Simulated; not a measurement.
**Charge state −1 of C_N in AlN (P6_3mc)**

How does the lattice of AlN (P6_3mc) respond to C_N at charge −1, and which states lie at the filling edge? The model is a cell of 72 host atoms with 1 N taken out and 1 C put in.

Method: plane-wave PAW DFT, r2SCAN and PBEsol; relaxation and single points of a defect supercell at fixed charge in a uniform background.

### 1. The starting structure

The cell holds 72 atoms: 36 Al, 35 N and 1 C. Its edges and angles: a = 9.320 Å, b = 9.320 Å, c = 9.957 Å, α = 90.0°, β = 90.0°, γ = 120.0°. It derives from AlN (space group P6_3mc). Nearest the centre at fractional (0.556, 0.444, 0.440): C35 at 0.00 Å, Al26 at 1.89 Å, Al58 at 1.89 Å, Al34 at 1.89 Å, Al33 at 1.90 Å, N32 at 3.07 Å, N28 at 3.07 Å, N64 at 3.07 Å. The cell carries charge −1.

Coordinates:

```xyz
72
Lattice="9.3201 0.0000 0.0000 -4.6600 8.0714 0.0000 0.0000 0.0000 9.9571" Properties=species:S:1:pos:R:3 pbc="T T T"
Al    1.5533    0.8968    2.4853
Al    0.0000    1.7937    4.9746
N     1.5533    0.8968    4.3851
N     0.0000    1.7937    1.8958
Al    1.5533    0.8968    7.4639
Al    0.0000    1.7937    9.9532
N     1.5533    0.8968    9.3637
N     0.0000    1.7937    6.8744
Al    0.0000    3.5873    2.4853
Al   -1.5533    4.4841    4.9746
N     0.0000    3.5873    4.3851
N    -1.5533    4.4841    1.8958
Al    0.0000    3.5873    7.4639
Al   -1.5533    4.4841    9.9532
N     0.0000    3.5873    9.3637
N    -1.5533    4.4841    6.8744
Al   -1.5533    6.2778    2.4853
Al   -3.1067    7.1746    4.9746
N    -1.5533    6.2778    4.3851
N    -3.1067    7.1746    1.8958
Al   -1.5533    6.2778    7.4639
Al   -3.1067    7.1746    9.9532
N    -1.5533    6.2778    9.3637
N    -3.1067    7.1746    6.8744
Al    4.6600    0.8968    2.4853
Al    3.1067    1.7937    4.9746
N     4.6600    0.8968    4.3851
N     3.1067    1.7937    1.8958
Al    4.6600    0.8968    7.4639
Al    3.1067    1.7937    9.9532
N     4.6600    0.8968    9.3637
N     3.1067    1.7937    6.8744
Al    3.1067    3.5873    2.4853
Al    1.5533    4.4841    4.9746
C     3.1067    3.5873    4.3851
N     1.5533    4.4841    1.8958
Al    3.1067    3.5873    7.4639
Al    1.5533    4.4841    9.9532
N     3.1067    3.5873    9.3637
N     1.5533    4.4841    6.8744
Al    1.5533    6.2778    2.4853
Al    0.0000    7.1746    4.9746
N     1.5533    6.2778    4.3851
N     0.0000    7.1746    1.8958
Al    1.5533    6.2778    7.4639
Al    0.0000    7.1746    9.9532
N     1.5533    6.2778    9.3637
N     0.0000    7.1746    6.8744
Al    7.7667    0.8968    2.4853
Al    6.2134    1.7937    4.9746
N     7.7667    0.8968    4.3851
N     6.2134    1.7937    1.8958
Al    7.7667    0.8968    7.4639
Al    6.2134    1.7937    9.9532
N     7.7667    0.8968    9.3637
N     6.2134    1.7937    6.8744
Al    6.2134    3.5873    2.4853
Al    4.6600    4.4841    4.9746
N     6.2134    3.5873    4.3851
N     4.6600    4.4841    1.8958
Al    6.2134    3.5873    7.4639
Al    4.6600    4.4841    9.9532
N     6.2134    3.5873    9.3637
N     4.6600    4.4841    6.8744
Al    4.6600    6.2778    2.4853
Al    3.1067    7.1746    4.9746
N     4.6600    6.2778    4.3851
N     3.1067    7.1746    1.8958
Al    4.6600    6.2778    7.4639
Al    3.1067    7.1746    9.9532
N     4.6600    6.2778    9.3637
N     3.1067    7.1746    6.8744
```

Screening for the image-charge correction: ε∞ = (4.48, 4.48, 4.71), ε0 = (8.13, 8.13, 9.66), from a response run on this crystal (DFPT, PBEsol) at that run's own cell.

The cell's shortest repeat is 9.3 Å.

### 2. Geometry, r2SCAN

Random displacements of about 0.05 Å break the site symmetry at the start, so that the relaxation can reach a distorted minimum if there is one. Forces are taken at one point at (¼, ¼, ¼). The cell holds 1 electron more than the neutral one, with a uniform background that keeps it neutral on the whole.

Input file qm1.relax/input.yaml:

```yaml
crystal:
  lattice:
    - [9.32008818, 9.0e-08, 0.0]
    - [-4.66004417, 8.07143309, 0.0]
    - [0.0, 0.0, 9.95712071]
  atoms:
    - { symbol: Al, position: [0.22222222, 0.11111111, 0.24960226] }
    - { symbol: Al, position: [0.11111111, 0.22222222, 0.49960226] }
    - { symbol: "N", position: [0.22222222, 0.11111111, 0.44039774] }
    - { symbol: "N", position: [0.11111111, 0.22222222, 0.19039774] }
    - { symbol: Al, position: [0.22222222, 0.11111111, 0.74960226] }
    - { symbol: Al, position: [0.11111111, 0.22222222, 0.99960226] }
    - { symbol: "N", position: [0.22222222, 0.11111111, 0.94039774] }
    - { symbol: "N", position: [0.11111111, 0.22222222, 0.69039774] }
    - { symbol: Al, position: [0.22222222, 0.44444444, 0.24960226] }
    - { symbol: Al, position: [0.11111111, 0.55555556, 0.49960226] }
    - { symbol: "N", position: [0.22222222, 0.44444444, 0.44039774] }
    - { symbol: "N", position: [0.11111111, 0.55555556, 0.19039774] }
    - { symbol: Al, position: [0.22222222, 0.44444444, 0.74960226] }
    - { symbol: Al, position: [0.11111111, 0.55555556, 0.99960226] }
    - { symbol: "N", position: [0.22222222, 0.44444444, 0.94039774] }
    - { symbol: "N", position: [0.11111111, 0.55555556, 0.69039774] }
    - { symbol: Al, position: [0.22222222, 0.77777778, 0.24960226] }
    - { symbol: Al, position: [0.11111111, 0.88888889, 0.49960226] }
    - { symbol: "N", position: [0.22222222, 0.77777778, 0.44039774] }
    - { symbol: "N", position: [0.11111111, 0.88888889, 0.19039774] }
    - { symbol: Al, position: [0.22222222, 0.77777778, 0.74960226] }
    - { symbol: Al, position: [0.11111111, 0.88888889, 0.99960226] }
    - { symbol: "N", position: [0.22222222, 0.77777778, 0.94039774] }
    - { symbol: "N", position: [0.11111111, 0.88888889, 0.69039774] }
    - { symbol: Al, position: [0.55555556, 0.11111111, 0.24960226] }
    - { symbol: Al, position: [0.44444444, 0.22222222, 0.49960226] }
    - { symbol: "N", position: [0.55555556, 0.11111111, 0.44039774] }
    - { symbol: "N", position: [0.44444444, 0.22222222, 0.19039774] }
    - { symbol: Al, position: [0.55555556, 0.11111111, 0.74960226] }
    - { symbol: Al, position: [0.44444444, 0.22222222, 0.99960226] }
    - { symbol: "N", position: [0.55555556, 0.11111111, 0.94039774] }
    - { symbol: "N", position: [0.44444444, 0.22222222, 0.69039774] }
    - { symbol: Al, position: [0.55555556, 0.44444444, 0.24960226] }
    - { symbol: Al, position: [0.44444444, 0.55555556, 0.49960226] }
    - { symbol: C, position: [0.55555556, 0.44444444, 0.44039774] }
    - { symbol: "N", position: [0.44444444, 0.55555556, 0.19039774] }
    - { symbol: Al, position: [0.55555556, 0.44444444, 0.74960226] }
    - { symbol: Al, position: [0.44444444, 0.55555556, 0.99960226] }
    - { symbol: "N", position: [0.55555556, 0.44444444, 0.94039774] }
    - { symbol: "N", position: [0.44444444, 0.55555556, 0.69039774] }
    - { symbol: Al, position: [0.55555556, 0.77777778, 0.24960226] }
    - { symbol: Al, position: [0.44444444, 0.88888889, 0.49960226] }
    - { symbol: "N", position: [0.55555556, 0.77777778, 0.44039774] }
    - { symbol: "N", position: [0.44444444, 0.88888889, 0.19039774] }
    - { symbol: Al, position: [0.55555556, 0.77777778, 0.74960226] }
    - { symbol: Al, position: [0.44444444, 0.88888889, 0.99960226] }
    - { symbol: "N", position: [0.55555556, 0.77777778, 0.94039774] }
    - { symbol: "N", position: [0.44444444, 0.88888889, 0.69039774] }
    - { symbol: Al, position: [0.88888889, 0.11111111, 0.24960226] }
    - { symbol: Al, position: [0.77777778, 0.22222222, 0.49960226] }
    - { symbol: "N", position: [0.88888889, 0.11111111, 0.44039774] }
    - { symbol: "N", position: [0.77777778, 0.22222222, 0.19039774] }
    - { symbol: Al, position: [0.88888889, 0.11111111, 0.74960226] }
    - { symbol: Al, position: [0.77777778, 0.22222222, 0.99960226] }
    - { symbol: "N", position: [0.88888889, 0.11111111, 0.94039774] }
    - { symbol: "N", position: [0.77777778, 0.22222222, 0.69039774] }
    - { symbol: Al, position: [0.88888889, 0.44444444, 0.24960226] }
    - { symbol: Al, position: [0.77777778, 0.55555556, 0.49960226] }
    - { symbol: "N", position: [0.88888889, 0.44444444, 0.44039774] }
    - { symbol: "N", position: [0.77777778, 0.55555556, 0.19039774] }
    - { symbol: Al, position: [0.88888889, 0.44444444, 0.74960226] }
    - { symbol: Al, position: [0.77777778, 0.55555556, 0.99960226] }
    - { symbol: "N", position: [0.88888889, 0.44444444, 0.94039774] }
    - { symbol: "N", position: [0.77777778, 0.55555556, 0.69039774] }
    - { symbol: Al, position: [0.88888889, 0.77777778, 0.24960226] }
    - { symbol: Al, position: [0.77777778, 0.88888889, 0.49960226] }
    - { symbol: "N", position: [0.88888889, 0.77777778, 0.44039774] }
    - { symbol: "N", position: [0.77777778, 0.88888889, 0.19039774] }
    - { symbol: Al, position: [0.88888889, 0.77777778, 0.74960226] }
    - { symbol: Al, position: [0.77777778, 0.88888889, 0.99960226] }
    - { symbol: "N", position: [0.88888889, 0.77777778, 0.94039774] }
    - { symbol: "N", position: [0.77777778, 0.88888889, 0.69039774] }
  host:
    repeats: [3, 3, 2]
    atoms:
      - { symbol: Al, position: [0.66666667, 0.33333333, 0.49920451] }
      - { symbol: Al, position: [0.33333333, 0.66666667, 0.99920451] }
      - { symbol: "N", position: [0.66666667, 0.33333333, 0.88079549] }
      - { symbol: "N", position: [0.33333333, 0.66666667, 0.38079549] }
total_charge: -1
basis:
  ecutwfc: 500
  xc_grid: 2
hamiltonian:
  xc: r2scan
kpoints:
  mp_grid: { grid: [1, 1, 1], shift: [0.25, 0.25, 0.25] }
scf:
  occupations: { method: fixed }
  max_iter: 100
output:
  forces: true
  charged_corrections:
    epsilon: [4.48, 4.48, 4.71]
    static_epsilon: [8.13, 8.13, 9.66]
    defect_position: [0.555556, 0.444444, 0.440398]
relax:
  f_tol: 0.02
  max_steps: 80
  random_displacement: { amplitude: 0.05, seed: 5746 }
checkpoint:
  write: "../qm1.relax.run"
  compress: false
  write_wavefunctions: true
  write_every: 100000
```

Run with:

```
$ dft run input.yaml --threads 4 --pin off --max-ram 7536MiB --backend cpu --events-out ev --progress --plain --runs-dir out
```

Numbers of over 12 decimals in the logs are rounded to 6 here.

Output:

```text
[... repeated set-up lines and file paths are left out, and long positions are rounded to six places ...]
Engine: dft, aarch64-unknown-linux-gnu
Pseudopotentials: kind: paw
Pseudopotential: Al, paw, valence charge 3, recommended cutoff 500 eV (meta_gga), Al.paw
Pseudopotential: N, paw, valence charge 5, recommended cutoff 500 eV (meta_gga), N.paw
Pseudopotential: C, paw, valence charge 4, recommended cutoff 500 eV (meta_gga), C.paw
Functional definition: r2SCAN
  parameter k0 = 0.174
  parameter k1 = 0.065
  parameter a1 = 4.9479
  exchange = r2scan_x(k0 = k0, k1 = k1, a1 = a1)
  correlation = r2scan_c
Crystal: 72 atoms, lattice volume = 749.039 Å³
Basis set: ecut = 500 eV, 18913 PW (Γ), exchange–correlation on 144×144×150 points (8 copies of the dense FFT grid, shifted against one another)
Bands: 216, of which v1, the nominal top of the filled ones, is band 144 counted from 1 (143 counted from 0)
Symmetry: 1 space group operations
k-points: 1
Non-local potential: Al, projectors of the file, l = 0: 2, l = 1: 2, l = 2: 1
Non-local potential: N, projectors of the file, l = 0: 2, l = 1: 2, l = 2: 1
Non-local potential: C, projectors of the file, l = 0: 2, l = 1: 2, l = 2: 1
PAW form: soft (Blöchl's): semilocal exchange-correlation on the pseudo side does not see the compensation charge
PAW frozen core: Al, regenerated for the run's functional (the file was generated under x = pbe(κ = 0.804, μ = 0.219515), c = pbe(β = 0.066725))
PAW frozen core: N, regenerated for the run's functional (the file was generated under x = pbe(κ = 0.804, μ = 0.219515), c = pbe(β = 0.066725))
PAW frozen core: C, regenerated for the run's functional (the file was generated under x = pbe(κ = 0.804, μ = 0.219515), c = pbe(β = 0.066725))
PAW one-centre angular grid: Al, 302 points (default); XC on 160 Gauss nodes
PAW one-centre angular grid: N, 302 points (default); XC on 160 Gauss nodes
PAW one-centre angular grid: C, 302 points (default); XC on 239 of its mesh's 2573 points in the sphere
Initial density: superposition of atomic densities (neutral atoms scaled as one to the charged cell's electrons: chi_scale 0, normalization atom), corrected by the library's trained network
Initial wavefunctions: pseudopotential atomic-orbital guess
Functional: x = r2scan, c = r2scan; τ floored in thin density (d = 2e-4 eV/Å³)
SCF iter   1: F=—  HF=-33275.547205 eV  |F-HF|=—  |Δ(HF+E_count)|=         —  Δρ=6.41e-3  dr2=3.78e-1  dr2_τ=5.45e0  ethr=1.77e-3  ⟨swp⟩=5.0  Hψ=744  notcnv=0  defer=70
preconditioner: auto → Resta (q_TF=auto, 2.327 Å⁻¹)  ε∞=3.6  [insulator: Δε(μ)=4.773 eV  Ē_g=14.253 eV  n_scr=156 (ndim 8)  ℏωp=23.0 eV  f_vac=0.000  ε∞_Penn≈3.6]
SCF iter   2: F=—  HF=-33278.097203 eV  |F-HF|=—  |Δ(HF+E_count)|=    2.55e0  Δρ=4.71e-3  dr2=1.54e-1  dr2_τ=6.55e-3  ethr=1.31e-4  ⟨swp⟩=3.0  Hψ=378  notcnv=0  defer=70
SCF iter   3: F=—  HF=-33278.073631 eV  |F-HF|=—  |Δ(HF+E_count)|=   2.36e-2  Δρ=2.20e-3  dr2=2.28e-2  dr2_τ=5.27e-3  ethr=5.36e-5  ⟨swp⟩=2.0  Hψ=297  notcnv=0  defer=70
SCF iter   4: F=—  HF=-33278.068153 eV  |F-HF|=—  |Δ(HF+E_count)|=   5.48e-3  Δρ=2.99e-4  dr2=5.53e-4  dr2_τ=2.02e-4  ethr=7.91e-6  ⟨swp⟩=2.0  Hψ=296  notcnv=0  defer=70
SCF iter   5: F=—  HF=-33278.067754 eV  |F-HF|=—  |Δ(HF+E_count)|=   3.99e-4  Δρ=1.30e-4  dr2=1.09e-4  dr2_τ=8.64e-6  ethr=1.92e-7  ⟨swp⟩=2.0  Hψ=333  notcnv=0  defer=70
SCF iter   6: F=—  HF=-33278.067783 eV  |F-HF|=—  |Δ(HF+E_count)|=   2.85e-5  Δρ=5.10e-5  dr2=2.10e-5  dr2_τ=2.55e-6  ethr=3.79e-8  ⟨swp⟩=2.0  Hψ=291  notcnv=0  defer=70
SCF iter   7: F=-33278.067778 eV  HF=-33278.067779 eV  |F-HF|=6.07e-7  |Δ(HF+E_count)|=   3.46e-6  Δρ=1.35e-5  dr2=1.25e-6  dr2_τ=1.87e-7  ethr=3.47e-9  ⟨swp⟩=4.0  Hψ=512  notcnv=0
SCF 1 converged in 7 iterations: F = -33278.067778 eV  dr2 = 1.25e-6
  greatest PAW one-centre occupation: 0.798 electrons in one spin orbital (limit 2), on the N atom at site 66 (counted from 0), in its partial waves of l = 0
relax step   1: F+E_penalty+E_count = -33278.06777845 eV  Δ(F+E_penalty+E_count) = +0.000e0 eV  max|allowed force component| = 1.984e0 eV/Å  Δτ_max = 0.0000 Å  (7 SCF iters, dr2 threshold 1.00e-5 eV, accepted)
[... the SCF cycles and remarks between the steps are left out from here to the last step ...]
relax step   2: F+E_penalty+E_count = -33279.68995253 eV  Δ(F+E_penalty+E_count) = -1.622e0 eV  max|allowed force component| = 8.918e-1 eV/Å  Δτ_max = 0.0735 Å  (6 SCF iters, dr2 threshold 1.00e-4 eV, accepted)
relax step   3: F+E_penalty+E_count = -33280.32362388 eV  Δ(F+E_penalty+E_count) = -6.337e-1 eV  max|allowed force component| = 5.433e-2 eV/Å  Δτ_max = 0.0441 Å  (5 SCF iters, dr2 threshold 4.97e-5 eV, accepted)
relax step   4: F+E_penalty+E_count = -33280.32350096 eV  Δ(F+E_penalty+E_count) = +1.229e-4 eV  max|allowed force component| = 4.440e-2 eV/Å  Δτ_max = 0.0054 Å  (6 SCF iters, rejected (line search))
relax step   5: F+E_penalty+E_count = -33280.32362816 eV  Δ(F+E_penalty+E_count) = -4.280e-6 eV  max|allowed force component| = 5.396e-2 eV/Å  Δτ_max = 0.0000 Å  (6 SCF iters, accepted)
relax step   6: F+E_penalty+E_count = -33280.32348239 eV  Δ(F+E_penalty+E_count) = +1.458e-4 eV  max|allowed force component| = 4.437e-2 eV/Å  Δτ_max = 0.0054 Å  (6 SCF iters, rejected (line search))
SCF iter   1: F=—  HF=-33280.326252 eV  |F-HF|=—  |Δ(HF+E_count)|=         —  Δρ=4.12e-4  dr2=1.61e-3  dr2_τ=6.89e-3  ethr=5.88e-6  ⟨swp⟩=5.0  Hψ=422  notcnv=0  defer=70
SCF iter   2: F=—  HF=-33280.325683 eV  |F-HF|=—  |Δ(HF+E_count)|=   5.69e-4  Δρ=2.41e-4  dr2=5.19e-4  dr2_τ=6.86e-6  ethr=5.59e-7  ⟨swp⟩=3.0  Hψ=354  notcnv=0  defer=70
SCF iter   3: F=—  HF=-33280.325522 eV  |F-HF|=—  |Δ(HF+E_count)|=   1.61e-4  Δρ=4.67e-5  dr2=9.46e-6  dr2_τ=1.55e-6  ethr=1.80e-7  ⟨swp⟩=2.0  Hψ=281  notcnv=0  defer=64
SCF iter   4: F=—  HF=-33280.324969 eV  |F-HF|=—  |Δ(HF+E_count)|=   5.53e-4  Δρ=1.64e-5  dr2=1.46e-6  dr2_τ=2.32e-7  ethr=3.28e-9  ⟨swp⟩=2.0  Hψ=295  notcnv=0  defer=64
SCF iter   5: F=—  HF=-33280.324969 eV  |F-HF|=—  |Δ(HF+E_count)|=   5.59e-7  Δρ=4.89e-6  dr2=1.93e-7  dr2_τ=3.03e-8  ethr=5.08e-10  ⟨swp⟩=2.0  Hψ=296  notcnv=0  defer=64
SCF iter   6: F=-33280.324969 eV  HF=-33280.324969 eV  |F-HF|=1.16e-9  |Δ(HF+E_count)|=   2.20e-8  Δρ=7.90e-7  dr2=4.22e-9  dr2_τ=2.95e-10  ethr=3.47e-11  ⟨swp⟩=3.0  Hψ=508  notcnv=0
SCF 7 converged in 6 iterations: F = -33280.324969 eV  dr2 = 4.22e-9
relax step   7: F+E_penalty+E_count = -33280.32496914 eV  Δ(F+E_penalty+E_count) = -1.341e-3 eV  max|allowed force component| = 1.104e-2 eV/Å  Δτ_max = 0.0026 Å  (6 SCF iters, accepted)
NSCF: frozen V_eff on 1 k-points
the band table was solved once a step of the walk had ended and its energy, with any forces and stress, was formed, with the checks that follow a solve (1204 applications of the Hamiltonian). They found nothing against the state; [...]
iter 1 solved again at ethr=1.52e-12 eV; its pass at ethr=3.10e-3 eV (dr2=4.38e-9 eV) is discarded
SCF iter   1: F=—  HF=-33280.324969 eV  |F-HF|=—  |Δ(HF+E_count)|=         —  Δρ=7.91e-7  dr2=4.23e-9  dr2_τ=2.94e-10  ethr=1.52e-12  ⟨swp⟩=2.0  Hψ=746  notcnv=0
SCF iter   2: F=-33280.324969 eV  HF=-33280.324969 eV  |F-HF|=1.06e-9  |Δ(HF+E_count)|=   1.08e-9  Δρ=4.32e-7  dr2=1.19e-9  dr2_τ=5.83e-11  ethr=1.47e-12  ⟨swp⟩=2.0  Hψ=364  notcnv=0
SCF 8 converged in 2 iterations: F = -33280.324969 eV  dr2 = 1.19e-9
NSCF: frozen V_eff on 1 k-points
the band table was solved once a step of the walk had ended and its energy, with any forces and stress, was formed, with the checks that follow a solve (796 applications of the Hamiltonian). They found nothing against the state; [...]
SCF converged after 2 iterations
Free energy (F): -33280.324969 eV
Harris-Foulkes:  -33280.324969 eV  (|F-HF|=1.06e-9)
Internal energy: -33280.324969 eV  (E = F + TS)
E sigma→0 (E₀):  -33280.324969 eV
Fermi energy:    7.678245 eV
--- Per-component energies (eV) ---
  E_band       = 425.936799
  E_kinetic    = 5757.194817
  E_local      = -7964.791381  (includes V_loc(G=0)·N_el)
  E_nonlocal   = 1941.216003
  E_hartree    = 2793.182522
  E_xc         = -3559.082070
  E_vxc        = -4287.966379  (∫ρ·V_xc dr)
  E_paw        = -21662.350152  (= ΣΔE_a)
  E_vpaw       = -835.591148  (= ΣTr[D̂ρ^β])
  E_aug_tail   = 0.000668  (compensation charges beyond the density's cutoff)
  E_vtau       = 229.509237  (kinetic-family band-sum trace: ∫τ·v_τ [+ j·A + Jᵃ·Aᵃ] dr)
  E_ewald      = -10582.471953
  E_core_change = -3.223424  (= ΣΔE_core)
  E_smearing   = -0.000000  (= −TS)
  E_closure    = 0.000000  (closes the sum)
  E_deformation_potential = -17.259167  (in the stress; not in F)
  Σ components = -33280.324969   (vs F -33280.324969, Δ=0.00e0)
--- Forces (eV/Å), atoms counted from 1 ---
  atom   1  Al    -0.00191145     0.00254605     0.00666511
  atom   2  Al     0.00267914    -0.00281322     0.00148729
  [... 23 atoms left out ...]
  atom  26  Al     0.00041545     0.00323431     0.00942425
  [... 1 atom left out ...]
  atom  28  N      0.00224074     0.00280328     0.00120513
  [... 3 atoms left out ...]
  atom  32  N     -0.00578606    -0.00087128    -0.00834959
  atom  33  Al     0.00565513     0.00374182    -0.00317024
  atom  34  Al     0.00272130    -0.00110394     0.00048598
  atom  35  C     -0.00276640     0.00242925    -0.01096748
  [... 4 atoms left out ...]
  atom  40  N      0.00203834    -0.00007695    -0.01189829
  [... 17 atoms left out ...]
  atom  58  Al     0.00106329     0.00035514     0.00411991
  [... 1 atom left out ...]
  atom  60  N     -0.00373426     0.00135303    -0.00159204
  [... 3 atoms left out ...]
  atom  64  N     -0.00214372    -0.00009509    -0.00408508
  [... 8 atoms left out ...]
  max |Σ_I F_I| component: 6.17e-2 eV/Å
--- Charged-cell corrections in eV (Makov–Payne, q = -1.000 e, ε = [8.130, 8.130, 9.660]) ---
  F (periodic)     = -33280.324969  (uncorrected; the corrections below are reported, never added to it)
  E_corr1          = +0.263119  (monopole, q²α_M/2ε̄L, of the cell on which ε is isotropic)
  F Makov-Payne    = -33280.061850  (F + E_corr1; no measured alignment; for a localised charge, not one spread in a band: unchecked)
  no potential alignment in this run, which stands beside a crystal: run the host's input off dft write-host-input, and read the two finished runs by dft place-levels (neither reads a slab, a wire or a sheet, whose cell leaves a vacuum)
--- Band table (eV) ---
  k-point 0: bands = ["-8.7904", "-8.5008", "-8.4100", "-8.3236", [... 208 left out ...] "17.7588", "17.8064", "17.8678", "17.9002"]
--- Relaxed structure (7 steps of the walk, 5 accepted, 0 SCFs on fresh bases) ---
  F+E_penalty+E_count = -33280.32496914 eV   max|allowed force component| = 1.104e-2 eV/Å
  atoms:
    - { symbol: Al, position: [0.223597, 0.111780, 0.250572] }
    - { symbol: Al, position: [0.112542, 0.223136, 0.499289] }
    [... 23 atoms left out ...]
    - { symbol: Al, position: [0.444568, 0.222472, 0.500512] }
    [... 1 atom left out ...]
    - { symbol: N, position: [0.443737, 0.220540, 0.186683] }
    [... 3 atoms left out ...]
    - { symbol: N, position: [0.442705, 0.218223, 0.693551] }
    - { symbol: Al, position: [0.555386, 0.444494, 0.251651] }
    - { symbol: Al, position: [0.444271, 0.555642, 0.500620] }
    - { symbol: C, position: [0.555274, 0.444751, 0.442929] }
    [... 4 atoms left out ...]
    - { symbol: N, position: [0.442442, 0.557361, 0.693620] }
    [... 17 atoms left out ...]
    - { symbol: Al, position: [0.777563, 0.555538, 0.500529] }
    [... 1 atom left out ...]
    - { symbol: N, position: [0.779413, 0.556210, 0.186739] }
    [... 3 atoms left out ...]
    - { symbol: N, position: [0.781877, 0.557484, 0.693527] }
    [... 8 atoms left out ...]
```

It took 91 s on 4 threads of Arm Neoverse V1, shared host; peak memory 1.6 GiB; 5.8 min of CPU time.

(Continued in part 2 of 2.)

[Logs are printed without paths, hosts, clocks, repeated set-up lines and the standing remarks that a program may print on its own settings, such as how far it seeks lower states.]

[Hosts, paths, dates, database ids (printed as entryN), source tags and the programs' standing remarks are cut or masked in the printed files.]

[A defect's name tells the site on which it was built; relaxed atoms can leave that site.]

[For some hosts the program warned that the k-mesh of the response run may be too coarse for force constants and the static dielectric constant; such warnings are not shown here.]
